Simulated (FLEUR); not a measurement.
**How the basis cutoff moves the magnetism of TbIn3**

Wanted: the cheapest choice of the basis cutoff that holds the magnetic results of TbIn3.

Main program and level: FLEUR MaX-R8.1; PBE with U = 6 eV on Tb f; all-electron FLAPW, Dirac cores, scalar-relativistic bands.

## 1. The structure

Symmetry: Pm-3m, No. 221, cubic system. The conventional cell has a = 4.590 Å, b = 4.590 Å, c = 4.590 Å, α = 90.00°, β = 90.00°, γ = 90.00°. Tb has 12 In at 3.25 Å nearest. Nearest to In lie 4 Tb at 3.25 Å and 8 In at 3.25 Å. Farther neighbours are not listed.

As a file:

```cif
data_structure
_symmetry_space_group_name_H-M 'Pm-3m'
_symmetry_Int_Tables_number 221
_cell_length_a 4.5896
_cell_length_b 4.5896
_cell_length_c 4.5896
_cell_angle_alpha 90.000
_cell_angle_beta 90.000
_cell_angle_gamma 90.000
_cell_volume 96.68
loop_
_atom_site_label
_atom_site_type_symbol
_atom_site_symmetry_multiplicity
_atom_site_Wyckoff_symbol
_atom_site_fract_x
_atom_site_fract_y
_atom_site_fract_z
_atom_site_occupancy
Tb1 Tb 1 a 0.00000 0.00000 0.00000 1
In1 In 3 c 0.00000 0.50000 0.50000 1
```

## 2. Rung 1 (Kmax 2.16 1/bohr), start ferro +

The ladder starts at a small basis and climbs, to see from where on the results stand still.

inpgen writes inp.xml from crystal.txt; cutoffs, mixing, functional, smearing and local orbitals are then set in the file. The k list default-1 (kpts.xml, not shown) is a Γ-centred 6×6×6 mesh; where the ranks do not divide the number of points, some are split in two of half the weight.

inp.xml reads:

```
<?xml version="1.0" encoding="UTF-8" standalone="no"?>
<fleurInput fleurInputVersion="0.39">
   <comment>
      TbIn3
   </comment>
   <calculationSetup>
      <cutoffs Kmax="2.16" Gmax="6.5" GmaxXC="6.5" numbands="0"/>
      <scfLoop itmax="130" minDistance="0.0001" maxIterBroyd="15" imix="Anderson" alpha="0.05" precondParam="0.0" spinf="2.0" sdNocoIR="T"/>
      <coreElectrons ctail="T" frcor="F" kcrel="0" coretail_lmax="0"/>
      <xcFunctional name="pbe" relativisticCorrections="F"/>
      <magnetism jspins="2"/>
      <soc l_soc="F" theta="0.0" phi="0.0" spav="F"/>
      <expertModes spex="0" secvar="F"/>
      <geometryOptimization l_f="F" forcealpha="1.0" forcemix="BFGS" epsdisp="0.00001" epsforce="0.00001"/>
      <ldaU l_linMix="F" mixParam="0.05" spinf="1.0"/>
   </calculationSetup>
   <cell>
      <bzIntegration valenceElectrons="58.0" mode="hist" fermiSmearingEnergy="0.00183747">
         <kPointListSelection listName="default-1"/>
         <xi:include xmlns:xi="http://www.w3.org/2001/XInclude" href="kpts.xml"> </xi:include>
      </bzIntegration>
      <xi:include xmlns:xi="http://www.w3.org/2001/XInclude" href="sym.xml"> </xi:include>
      <bulkLattice scale="1.0">
         <bravaisMatrix>
            <row-1>    8.6730870214641591     0.0000000000000000     0.0000000000000000</row-1>
            <row-2>    0.0000000000000000     8.6730870214641591     0.0000000000000000</row-2>
            <row-3>    0.0000000000000000     0.0000000000000000     8.6730870214641591</row-3>
         </bravaisMatrix>
      </bulkLattice>
   </cell>
   <atomSpecies>
      <species name="Terbium (T6.001" element="Tb" atomicNumber="65">
         <mtSphere radius="2.8" gridPoints="925" logIncrement="0.014"/>
         <atomicCutoffs lmax="10" lnonsphr="8"/>
         <electronConfig flipSpins="F">
            <coreConfig>(1s1/2) (2s1/2) (2p1/2) (2p3/2) (3s1/2) (3p1/2) (3p3/2) (4s1/2) (3d3/2) (3d5/2) (4p1/2) (4p3/2) (4d3/2) (4d5/2)</coreConfig>
            <valenceConfig>(5s1/2) (5p1/2) (5p3/2) (6s1/2) (4f5/2) (4f7/2)</valenceConfig>
            <stateOccupation state="(4f5/2)" spinUp="3.0" spinDown="0.8571428571429"/>
            <stateOccupation state="(4f7/2)" spinUp="4.0" spinDown="1.1428571428571"/>
         </electronConfig>
         <energyParameters s="6" p="6" d="5" f="4"/>
         <ldaU l="3" U="6.0" J="0.0" l_amf="F"/>
         <lo type="SCLO" l="0" n="5" eDeriv="0"/>
         <lo type="SCLO" l="1" n="5" eDeriv="0"/>
      </species>
      <species name="Indium (In)" element="In" atomicNumber="49">
         <mtSphere radius="2.8" gridPoints="925" logIncrement="0.014"/>
         <atomicCutoffs lmax="10" lnonsphr="8"/>
         <electronConfig flipSpins="F">
            <coreConfig>(1s1/2) (2s1/2) (2p1/2) (2p3/2) (3s1/2) (3p1/2) (3p3/2) (4s1/2) (3d3/2) (3d5/2) (4p1/2) (4p3/2)</coreConfig>
            <valenceConfig>(5s1/2) (4d3/2) (4d5/2) (5p1/2) (5p3/2)</valenceConfig>
            <stateOccupation state="(5p1/2)" spinUp="0.166667" spinDown="0.166667"/>
            <stateOccupation state="(5p3/2)" spinUp="0.333333" spinDown="0.333333"/>
         </electronConfig>
         <energyParameters s="5" p="5" d="5" f="4"/>
         <lo type="SCLO" l="2" n="4" eDeriv="0"/>
      </species>
   </atomSpecies>
   <atomGroups>
      <atomGroup species="Terbium (T6.001">
         <relPos label="                   1">.0000000000 .0000000000 .0000000000</relPos>
         <force calculate="T" relaxXYZ="TTT"/>
      </atomGroup>
      <atomGroup species="Indium (In)">
         <relPos label="                   2">.0000000000 1.000/2.000 1.000/2.000</relPos>
         <relPos label="                   3">1.000/2.000 .0000000000 1.000/2.000</relPos>
         <relPos label="                   4">1.000/2.000 1.000/2.000 .0000000000</relPos>
         <force calculate="T" relaxXYZ="TTT"/>
      </atomGroup>
   </atomGroups>
   <output dos="F" band="F" slice="F">
      <bandDOS minEnergy="-.5*Htr" maxEnergy="0.5*Htr" sigma="0.015" storeEVData="T"/>
      <plotting iplot="0" polar="F">
         <plot TwoD="T" vec1="  1.0  0.0  0.0" vec2="  0.0  1.0  0.0" vec3="  0.0  0.0  1.0" zero="  0.0  0.0  0.0" file="plot"/>
      </plotting>
      <moessbauerParams electricFieldGradient="F" isomerShift="F" coreHyperfine="F" valenceHyperfine="F"/>
   </output>
</fleurInput>
```

crystal.txt reads:

```
TbIn3
&input film=F cartesian=F /
4.58960000000  0.00000000000  0.00000000000
0.00000000000  4.58960000000  0.00000000000
0.00000000000  0.00000000000  4.58960000000
1.8897261246
1.0 1.0 1.0

4
65 0.00000000000  0.00000000000  0.00000000000 : 6.001
49 0.00000000000  0.50000000000  0.50000000000
49 0.50000000000  0.00000000000  0.50000000000
49 0.50000000000  0.50000000000  0.00000000000

&kpt div1=6 div2=6 div3=6 gamma=T /
```

Started as:

```bash
$ OMP_NUM_THREADS=1 inpgen -f crystal.txt > inpgen.log  # inp.xml is then edited as shown
$ OMP_NUM_THREADS=1 mpirun -n 4 fleur_MPI > fleur.log
```

Output:

```text
Welcome to FLEUR        (www.flapw.de)
      MaX-Release 8.1          (www.max-centre.eu)

 ========== k-point set info ==========
 Selected k-point list: default-1
 k-point list type: mesh
 6 x 6 x 6
 Number of k points: 20

 ------------Calculation Setup---------------------------
 Number of MPI-tasks      :            4
 Number of PE/node        :            4
 Number of OMP-threads    :            1
 k-points in parallel     :            4
 pe's per k-point         :            1
 No of k-point loops      :            5
 Eigenvalue solver        :       lapack
 Number of basis functions:          176
 Approximate size of matrices (H+S) per k-point:         0.000 GB
 --------------------------------------------------------
 no density matrix found ... skipping LDA+U
 Reset of history
 Iteration:     1   Distance:      68.11187740 me/bohr^3
 Iteration:     2   Distance:      29.43301513 me/bohr^3
 Iteration:     3   Distance:      30.79072071 me/bohr^3
 Iteration:     4   Distance:     101.57216383 me/bohr^3
 Iteration:     5   Distance:      15.78271435 me/bohr^3
 Iteration:     6   Distance:      15.08410644 me/bohr^3
 Invalid elements in DFT+U matrix after mixing:
 Reset of history
 Iteration:     7   Distance:      13.95238299 me/bohr^3
 Iteration:     8   Distance:      36.05793743 me/bohr^3
 Iteration:     9   Distance:      11.66041484 me/bohr^3
 Iteration:    10   Distance:       6.34944658 me/bohr^3
[... 15 iterations left out ...]
 Iteration:    26   Distance:       0.04600640 me/bohr^3
 Iteration:    27   Distance:       0.03953397 me/bohr^3
 Iteration:    28   Distance:       0.00354344 me/bohr^3
 Iteration:    29   Distance:       0.00190700 me/bohr^3
 Iteration:    30   Distance:       0.00092024 me/bohr^3
 Iteration:    31   Distance:       0.00213739 me/bohr^3
 Iteration:    32   Distance:       0.00051136 me/bohr^3
 Iteration:    33   Distance:       0.00021852 me/bohr^3
 Iteration:    34   Distance:       0.00013239 me/bohr^3
 Iteration:    35   Distance:       0.00003874 me/bohr^3

 ********************************************************************
 Run finished successfully
 Stop message:
   all done
 ********************************************************************

--- out.xml (last complete iteration) ---
<iteration numberForCurrentRun="   35" overallNumber="   35">
         [... left out ...]
         <bandgap value="0.0000474500" units="eV"/>
         <sumValenceSingleParticleEnergies value="-12.4717996892" units="Htr"/>
         <FermiEnergy value="0.2407789482" units="Htr"/>
         <valenceDensity>
            <mtCharges spin="1">
               <mtCharge atomType="1" total="11.2831933" s="1.0790470" p="2.9839914" d="0.3989299" f="6.8173248"/>
               <mtCharge atomType="2" total="5.8776113" s="0.5171861" p="0.4110985" d="4.9338015" f="0.0086888"/>
            </mtCharges>
            <mtCharges spin="2">
               <mtCharge atomType="1" total="5.8311591" s="1.0689529" p="2.9671306" d="0.3188404" f="1.4732200"/>
               <mtCharge atomType="2" total="5.8947174" s="0.5269874" p="0.4222717" d="4.9334954" f="0.0078013"/>
            </mtCharges>
            <spinDependentCharge spin="1" total="31.7602276" interstitial="2.8442002" mtSpheres="28.9160273"/>
            <spinDependentCharge spin="2" total="26.2397724" interstitial="2.7244612" mtSpheres="23.5153113"/>
            <totalCharge value="58.0000000000"/>
         </valenceDensity>
         [... left out ...]
         <magneticMomentsInMTSpheres units="muBohr">
            <globalMagMoment atomType="1" vec="0.00000   0.00000   5.45203"/>
            <localMagMoment atomType="1" vec="0.00000   0.00000   5.45203"/>
            <globalMagMoment atomType="2" vec="0.00000   0.00000  -0.01710"/>
            <localMagMoment atomType="2" vec="0.00000   0.00000  -0.01710"/>
         </magneticMomentsInMTSpheres>
         [... left out ...]
         <totalEnergy value="   -29368.5670258735" units="Htr">
            <sumOfEigenvalues value="   -17828.9805396261">
               <coreElectrons value="-17816.5087399369"/>
               <valenceElectrons value="-12.4717996892"/>
            </sumOfEigenvalues>
            <densityCoulombPotentialIntegral value="-48231.7967404989"/>
            <densityEffectivePotentialIntegral value="-49195.1254544233"/>
            <chargeDenXCDenIntegral value="-737.7928995978"/>
            <FockExchangeEnergyValence value="0.0000000000"/>
            <FockExchangeEnergyCore value="0.0000000000"/>
         [... left out ...]
            <dftUCorrection value="-0.8107535453"/>
            <tkbTimesEntropy value="0.0027302838"/>
            <freeEnergy value="-29368.5697561574"/>
            <extrapolationTo0K value="-29368.5683910155"/>
         </totalEnergy>
         [... left out ...]
         <ldaUDensityMatrixConvergence>
            <distance spin="1" distance="0.000000"/>
            <distance spin="2" distance="0.000004"/>
         </ldaUDensityMatrixConvergence>
         <densityConvergence units="me/bohr^3">
            <chargeDensity spin="1" distance="0.0000039774"/>
            <chargeDensity spin="2" distance="0.0000376747"/>
            <overallChargeDensity distance="0.0000370121"/>
            <spinDensity distance="0.0000387363"/>
         </densityConvergence>
      </iteration>
```

It took 44 s on 4 MPI ranks of Arm Neoverse N1, shared host; peak memory 0.25 GiB.

Spin moment in the muffin-tin sphere by atom:

| atom | spin moment in the muffin-tin sphere (μB) |
| --- | --- |
| Tb1 | 5.45 |
| In2 | -0.02 |
| In3 | -0.02 |
| In4 | -0.02 |

Read from the output:

| Quantity | Value |
| --- | --- |
| free energy | -799159.4951 eV |
| program's band gap on this mesh (in a metal only a level spacing) | 4.75e-5 eV |
| magnetization | 5.521 μB |
| final state | ferromagnetic |

After 35 cycles the largest moment stands at 5.45 μB.

## 3. Rung 2 (Kmax 2.7 1/bohr), start ferro +

Changes to inp.xml since step 2:

```diff
@@ -6,3 +6,3 @@
    <calculationSetup>
-      <cutoffs Kmax="2.16" Gmax="6.5" GmaxXC="6.5" numbands="0"/>
+      <cutoffs Kmax="2.7" Gmax="8.1" GmaxXC="8.1" numbands="0"/>
       <scfLoop itmax="130" minDistance="0.0001" maxIterBroyd="15" imix="Anderson" alpha="0.05" precondParam="0.0" spinf="2.0" sdNocoIR="T"/>
```

crystal.txt is that of step 2.

Output:

```text
[banner, memory and clock lines left out]
Welcome to FLEUR        (www.flapw.de)
      MaX-Release 8.1          (www.max-centre.eu)

 ========== k-point set info ==========
 Selected k-point list: default-1
 k-point list type: mesh
 6 x 6 x 6
 Number of k points: 20

 [... set-up left out ...]
 no density matrix found ... skipping LDA+U
 Reset of history
 Iteration:     1   Distance:      44.36521838 me/bohr^3
 Iteration:     2   Distance:      32.46296827 me/bohr^3
 Iteration:     3   Distance:      33.04451754 me/bohr^3
 Iteration:     4   Distance:      71.63063479 me/bohr^3
 Iteration:     5   Distance:      32.31863379 me/bohr^3
 Iteration:     6   Distance:      23.42948216 me/bohr^3
 Iteration:     7   Distance:      23.39351687 me/bohr^3
 Iteration:     8   Distance:      30.79236591 me/bohr^3
[... lines left out ...]
[... 14 iterations left out ...]
[... lines left out ...]
 Iteration:    29   Distance:       0.00239040 me/bohr^3
 Iteration:    30   Distance:       0.00092348 me/bohr^3
 Iteration:    31   Distance:       0.00082096 me/bohr^3
 Iteration:    32   Distance:       0.00030912 me/bohr^3
 Iteration:    33   Distance:       0.00010886 me/bohr^3
 Iteration:    34   Distance:       0.00005256 me/bohr^3

 ********************************************************************
 Run finished successfully
 Stop message:
   all done
 ********************************************************************

--- out.xml (last complete iteration) ---
<iteration numberForCurrentRun="   34" overallNumber="   34">
         [... left out ...]
         <bandgap value="0.0002625589" units="eV"/>
         <sumValenceSingleParticleEnergies value="-12.0023869423" units="Htr"/>
         <FermiEnergy value="0.2676053418" units="Htr"/>
         [... left out ...]
         <magneticMomentsInMTSpheres units="muBohr">
            <globalMagMoment atomType="1" vec="0.00000   0.00000   5.94816"/>
            <globalMagMoment atomType="2" vec="0.00000   0.00000  -0.01645"/>
         </magneticMomentsInMTSpheres>
         [... left out ...]
         <totalEnergy value="   -29368.9636475465" units="Htr">
            <sumOfEigenvalues value="   -17828.3991166112">
               <coreElectrons value="-17816.3967296690"/>
               <valenceElectrons value="-12.0023869423"/>
            </sumOfEigenvalues>
         [... left out ...]
            <freeEnergy value="-29368.9665525036"/>
            <extrapolationTo0K value="-29368.9651000250"/>
         </totalEnergy>
         [... left out ...]
         <ldaUDensityMatrixConvergence>
            <distance spin="1" distance="0.000000"/>
            <distance spin="2" distance="0.000003"/>
         </ldaUDensityMatrixConvergence>
         <densityConvergence units="me/bohr^3">
            <chargeDensity spin="1" distance="0.0000222230"/>
            <chargeDensity spin="2" distance="0.0000448461"/>
            <overallChargeDensity distance="0.0000474078"/>
            <spinDensity distance="0.0000525602"/>
         </densityConvergence>
      </iteration>
```

Wall time 55 s (4 MPI ranks); peak memory 0.26 GiB; 3.7 min of CPU time.

Spin moment in the muffin-tin sphere by atom:

| atom | spin moment in the muffin-tin sphere (μB) |
| --- | --- |
| Tb1 | 5.95 |
| In2 | -0.02 |
| In3 | -0.02 |
| In4 | -0.02 |

This step gave:

```
free energy                                                       : -799170.2925 eV
program's band gap on this mesh (in a metal only a level spacing) : 2.63e-4 eV
magnetization                                                     : 5.941 μB
final state                                                       : ferromagnetic
```

The largest moment moves by +0.50 μB from rung 1, at 1.3 times its CPU time.

## 4. Rung 3 (Kmax 3.24 1/bohr), start ferro +

Changes to inp.xml since step 3:

```diff
@@ -6,3 +6,3 @@
    <calculationSetup>
-      <cutoffs Kmax="2.7" Gmax="8.1" GmaxXC="8.1" numbands="0"/>
+      <cutoffs Kmax="3.24" Gmax="9.7" GmaxXC="9.7" numbands="0"/>
       <scfLoop itmax="130" minDistance="0.0001" maxIterBroyd="15" imix="Anderson" alpha="0.05" precondParam="0.0" spinf="2.0" sdNocoIR="T"/>
```

crystal.txt is that of step 3.

Output:

```text
[banner, memory and clock lines left out]
Welcome to FLEUR        (www.flapw.de)
      MaX-Release 8.1          (www.max-centre.eu)

 ========== k-point set info ==========
 Selected k-point list: default-1
 k-point list type: mesh
 6 x 6 x 6
 Number of k points: 20

 [... set-up left out ...]
 no density matrix found ... skipping LDA+U
 Reset of history
 Iteration:     1   Distance:      42.19708975 me/bohr^3
 Iteration:     2   Distance:      33.28809485 me/bohr^3
 Iteration:     3   Distance:      33.69394755 me/bohr^3
 Iteration:     4   Distance:      75.94477408 me/bohr^3
[...]
[... left out ...]
            <freeEnergy value="-29369.0050042224"/>
            <extrapolationTo0K value="-29369.0036081500"/>
         </totalEnergy>
         [... left out ...]
         <ldaUDensityMatrixConvergence>
            <distance spin="1" distance="0.000000"/>
            <distance spin="2" distance="0.000003"/>
         </ldaUDensityMatrixConvergence>
         <densityConvergence units="me/bohr^3">
            <chargeDensity spin="1" distance="0.0000252188"/>
            <chargeDensity spin="2" distance="0.0000382729"/>
            <overallChargeDensity distance="0.0000400118"/>
            <spinDensity distance="0.0000509966"/>
         </densityConvergence>
      </iteration>
```

The job ended after 83 s (4 MPI ranks; peak memory 0.26 GiB).

Read from the output:

```
free energy                                                       : -799171.3388 eV
program's band gap on this mesh (in a metal only a level spacing) : 0.003154 eV
magnetization                                                     : 5.994 μB
final state                                                       : ferromagnetic
largest moment                                                    : 6.022 μB
```

The largest moment moves by +0.07 μB from rung 2, at 1.5 times its CPU time.

## 5. Rung 4 (Kmax 3.78 1/bohr), start ferro +

Changes to inp.xml since step 4:

```diff
@@ -6,3 +6,3 @@
    <calculationSetup>
-      <cutoffs Kmax="3.24" Gmax="9.7" GmaxXC="9.7" numbands="0"/>
+      <cutoffs Kmax="3.78" Gmax="11.3" GmaxXC="11.3" numbands="0"/>
       <scfLoop itmax="130" minDistance="0.0001" maxIterBroyd="15" imix="Anderson" alpha="0.05" precondParam="0.0" spinf="2.0" sdNocoIR="T"/>
```

crystal.txt is that of step 4.

Output:

```text
[banner, memory and clock lines left out]
Welcome to FLEUR        (www.flapw.de)
      MaX-Release 8.1          (www.max-centre.eu)

 ========== k-point set info ==========
 Selected k-point list: default-1
 k-point list type: mesh
 6 x 6 x 6
 Number of k points: 20

 [... set-up left out ...]
 no density matrix found ... skipping LDA+U
 Reset of history
 Iteration:     1   Distance:      41.85827958 me/bohr^3
 Iteration:     2   Distance:      33.49128823 me/bohr^3
 Iteration:     3   Distance:      33.85884835 me/bohr^3
 Iteration:     4   Distance:      77.01804929 me/bohr^3
[...]
[... left out ...]
            <freeEnergy value="-29369.0089941326"/>
            <extrapolationTo0K value="-29369.0076112738"/>
         </totalEnergy>
         [... left out ...]
         <ldaUDensityMatrixConvergence>
            <distance spin="1" distance="0.000000"/>
            <distance spin="2" distance="0.000007"/>
         </ldaUDensityMatrixConvergence>
         <densityConvergence units="me/bohr^3">
            <chargeDensity spin="1" distance="0.0000074377"/>
            <chargeDensity spin="2" distance="0.0000727023"/>
            <overallChargeDensity distance="0.0000733863"/>
            <spinDensity distance="0.0000727760"/>
         </densityConvergence>
      </iteration>
```

Run time: 2.4 min. Hardware: 4 MPI ranks; peak memory 0.29 GiB; 9.6 min of CPU time.

This step gave:

* free energy: -799171.4474 eV
* program's band gap on this mesh (in a metal only a level spacing): 0.004280 eV
* magnetization: 6.005 μB
* final state: ferromagnetic
* largest moment: 6.038 μB

The largest moment moves by +0.02 μB from rung 3, at 1.7 times its CPU time.

(Part 1 of 2 ends here.)

[Logs and program files are shortened in this print: banners, set-up blocks, solver, clock and traceback lines can be left out without a mark of their own.]

[Logs are printed without paths, hosts, clocks, repeated set-up lines and the standing remarks that a program may print on its own settings, such as how far it seeks lower states.]

[Hosts, paths, dates, database ids (printed as entryN), source tags and the programs' standing remarks are cut or masked in the printed files.]

[Where a cell is said to come from a database of computed structures, the database is the Materials Project.]
